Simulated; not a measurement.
# Magnetocrystalline anisotropy of EuSi3Rh, part 2 of 2

Aim: the direction that the moments of EuSi3Rh prefer, and how far the answer is converged.

Plane-wave spin-polarised DFT; first run at LDA with U = 6 eV on Eu f; each input names its own settings.

So far: The structure; Self-consistent state; Anisotropy on a 6×12×12 mesh.

## 3. Anisotropy on a 6×12×12 mesh (continued)

Level of this step: LDA with U = 6 eV on Eu f; plane-wave spin-polarised DFT, collinear, default PAW files, magnetocrystalline anisotropy from one run's states.

Force theorem, second variation; meV a cell from the first direction. Anisotropy, by row:

```
      x       y       z  energy (meV)  energy tetrahedra (meV)  beyond first order (meV)  spread (meV)  spread tetrahedra (meV)  on atom Eu1 (meV)  on atom Eu2 (meV)  on atom Si3 (meV)  on atom Si4 (meV)  on atom Si5 (meV)
      0       0       1             0                        0                    0.3031             0                        0                  0                  0                  0                  0                  0
-0.7071  0.7071       0        0.2707                   0.2198                    0.2638        0.4431                   0.8276             0.1075             0.1075            -0.0143            -0.0143           0.001983
     -1       0       0         0.305                   0.2625                      0.26        0.4276                   0.8346             0.1316             0.1316           -0.01456           -0.01456           0.001629
   -0.5     0.5  0.7071        0.1442                   0.1165                     0.246        0.2309                   0.4332            0.06095            0.06095          -0.007186          -0.007186            9.45e-4
```

Energies count from the first direction. The columns «spread» are the scatter between sub-meshes. A cell here is the cell of the run, with 10 atoms. «Beyond first order» is the run's estimate of what its approximation leaves out. The last columns give the parts found on single atoms (the first five of 10), which need not add up to the whole.

The directions spread over 0.305 meV a cell, the easiest of those tried, (0.00, 0.00, 1.00), lying 0° from the conventional c axis. The largest of the run's measures of uncertainty (scatter between sub-meshes where computed, gap between the sums, terms beyond first order) is 0.835 meV.

## 4. Anisotropy on a 4×8×8 mesh

Differences of this size are sensitive to the sampling, so the pass is repeated on another mesh.

Contents of input.yaml:

```yaml
crystal:
  lattice:
    - [-4.21082558, 4.21082558, 9.88495708]
    - [0.0, 0.0, 9.88495708]
    - [0.0, 4.21082558, 0.0]
  atoms:
    - { symbol: Eu, position: [0.0, 0.00259522, 0.0], spin: 6.8 }
    - { symbol: Eu, position: [0.5, 0.00259522, 0.0], spin: -6.8 }
    - { symbol: Si, position: [0.0, 0.41406473, 0.0] }
    - { symbol: Si, position: [0.5, 0.41406473, 0.0] }
    - { symbol: Si, position: [0.5, 0.76334815, 0.5] }
    - { symbol: Si, position: [0.0, 0.76334815, 0.5] }
    - { symbol: Si, position: [0.0, 0.26334815, 0.5] }
    - { symbol: Si, position: [0.5, 0.26334815, 0.5] }
    - { symbol: Rh, position: [0.0, 0.65464475, 0.0] }
    - { symbol: Rh, position: [0.5, 0.65464475, 0.0] }
magnetization:
  spin_polarized: true
kpoints:
  mp_grid: { grid: [6, 12, 12] }
hamiltonian:
  xc: lda
  hubbard: { sites: [{ species: Eu, l: f, u_eff: 6.0 }] }
scf:
  occupations: { method: fermi_dirac, width: 0.05 }
  lower_state_search: "off"
output:
  eigenstates:
    nscf_kmesh: { grid: [4, 8, 8] }
    top_band: c138
    magnetocrystalline_anisotropy: {}
checkpoint:
  read: ground.run
```

The run is started by

```sh
> dft run input.yaml --threads 4 --pin off --max-ram 8192MiB --backend cpu --events-out ev --progress --plain --runs-dir out
```

Numbers of over 12 decimals in the logs are rounded to 6 here.

Log:

```text
[...]
Crystal: 10 atoms, lattice volume = 175.271 Å³
Basis set: ecut = 420 eV, 3373 PW (Γ), FFT grids on a1−a2−a3, a2, a3
Bands: 64, of which v1, the nominal top of the filled ones, is band 46 counted from 1 (45 counted from 0)
Symmetry: 8 space group operations
[...]
k-points: 100 of 864 (time reversal used)
[...]
SCF iter   3: F=-33347.466043 eV  HF=-33347.466043 eV  |F-HF|=1.17e-9  |Δ(HF+E_count)|=   1.16e-9  Δρ=8.59e-7 (↑8.58e-7 ↓8.59e-7)  dr2=5.21e-10  dr2_m=9.46e-10  M=-0.000 μB ∫|m|=14.225 μB  ethr=2.41e-12  ⟨swp⟩=1.4  Hψ=34935  notcnv=0
SCF 1 converged in 3 iterations: F = -33347.466043 eV  dr2 = 5.21e-10
[...]
Magnetocrystalline anisotropy: 0 of 39 k-points coupled
Magnetocrystalline anisotropy: 28 of 39 k-points coupled
Magnetocrystalline anisotropy: 39 of 39 k-points coupled
SCF converged after 3 iterations
Magnetization: -0.0000 μB (46.0000 up, 46.0000 down)
Absolute magnetization: 14.2262 μB (∫|ρ↑−ρ↓|, with the PAW one-centre terms)
[...]
Per-site moments (μB) at R_I (Å): [(6.833236, 1.280170), (-6.833236, 1.280170), (0.00378242, 0.980976), (-0.00378243, 0.980976), (0.00633564, 0.975052), (-0.00633564, 0.975052), (0.00633564, 0.975052), (-0.00633564, 0.975052), (-0.00281477, 0.975052), (0.00281478, 0.975052)]
Free energy (F): -33347.466043 eV
[...]
Internal energy: -33347.439586 eV  (E = F + TS)
E sigma→0 (E₀):  -33347.452815 eV
Entropy (-TS):   -0.026457 eV (-2.646 meV/atom)
Fermi energy:    12.470585 eV
[...]
--- Band table (eV; the first three rows and the last of 200) ---
  k-point 0 ↑: bands = [... 42 lower, 11.1323, 11.3688, 12.4204, 13.5381, 13.5381, 13.7856, 14.2889, 14.2889, ... 14 higher]
  k-point 1 ↑: bands = [... 42 lower, 11.4099, 11.6222, 12.7448, 12.8525, 13.1606, 13.9509, 14.0750, 14.2034, ... 14 higher]
  k-point 2 ↑: bands = [... 42 lower, 11.7243, 11.9853, 12.3212, 12.8695, 13.0916, 13.2989, 13.8223, 14.1123, ... 14 higher]
  k-point 99 ↓: bands = [... 42 lower, 10.9378, 11.0190, 11.0190, 11.1353, 11.1902, 14.4980, 14.7361, 16.5141, ... 14 higher]
Occupation matrices written to <dir>
```

Run time: 2.9 min. Hardware: 4 threads of Intel Xeon at 2.70GHz, shared host; peak memory 2.6 GiB; 11 min of CPU time.

Read from the output:

| Quantity | Value |
| --- | --- |
| free energy | -33347.4660 eV |
| symmetry operations | 8 |
| final state | antiferromagnetic |
| electrons in the Hubbard shells | 6.931, 6.931 electrons |
| kernel scale | 1.008 |
| Goldstone residual | 0.01029 |
| uniaxial constants K1, K2 | 0.7379, -0.01271 meV |
| K1, K2 by tetrahedra | 0.4115, 0.03120 meV |

Force theorem, second variation; meV a cell from the first direction. Anisotropy, by row:

```
      x       y       z  energy (meV)  energy tetrahedra (meV)  beyond first order (meV)  on atom Eu1 (meV)  on atom Eu2 (meV)  on atom Si3 (meV)  on atom Si4 (meV)  on atom Si5 (meV)
      0       0       1             0                        0                    0.2665                  0                  0                  0                  0                  0
-0.7071  0.7071       0        0.7097                   0.4193                    0.2467             0.2964             0.2964           -0.01166           -0.01166           0.001838
     -1       0       0        0.7406                    0.466                    0.2428             0.3175             0.3175            -0.0119            -0.0119           0.001198
   -0.5     0.5  0.7071        0.3619                   0.2077                    0.2366             0.1546             0.1546          -0.005823          -0.005823            8.62e-4
```

The directions spread over 0.741 meV a cell, the easiest of those tried, (0.00, 0.00, 1.00), lying 0° from the conventional c axis. The largest of the run's measures of uncertainty (scatter between sub-meshes where computed, gap between the sums, terms beyond first order) is 0.290 meV.

## 5. Convergence

```
   mesh  range of energies (meV a cell)  easiest, from c (°)     time
  4×8×8                           0.741                    0  2.9 min
6×12×12                           0.305                    0  6.4 min
```

## 6. What came out

```json
{
 "spread of the directions' energies": "0.305 meV a cell",
 "largest measure of uncertainty": "0.835 meV"
}
```

In words: The easy direction is not determined: the directions spread over 0.305 meV a cell, while its error estimate, its scatter between sub-meshes or the gap between its two sums reaches 0.835 meV. Between the last two meshes the direction of the smeared sum stays and the size goes from 0.741 to 0.305 meV, so the size is not converged.

To bear in mind: The dipole–dipole energy is not included. The cell is a computed entry of a database, at its computed volume; whether it is the phase that this substance takes at low temperature was not checked, so the results belong to this structure alone. The program's own search for lower states was off in the run that this rests on. The 4f shell is half filled, so it carries no orbital moment to first order.

[Logs and program files are shortened in this print: banners, set-up blocks, solver, clock and traceback lines can be left out without a mark of their own.]

[Logs are printed without paths, hosts, clocks, repeated set-up lines and the standing remarks that a program may print on its own settings, such as how far it seeks lower states.]

[Hosts, paths, dates, database ids (printed as entryN), source tags and the programs' standing remarks are cut or masked in the printed files.]

[Where a cell is said to come from a database of computed structures, the database is the Materials Project.]
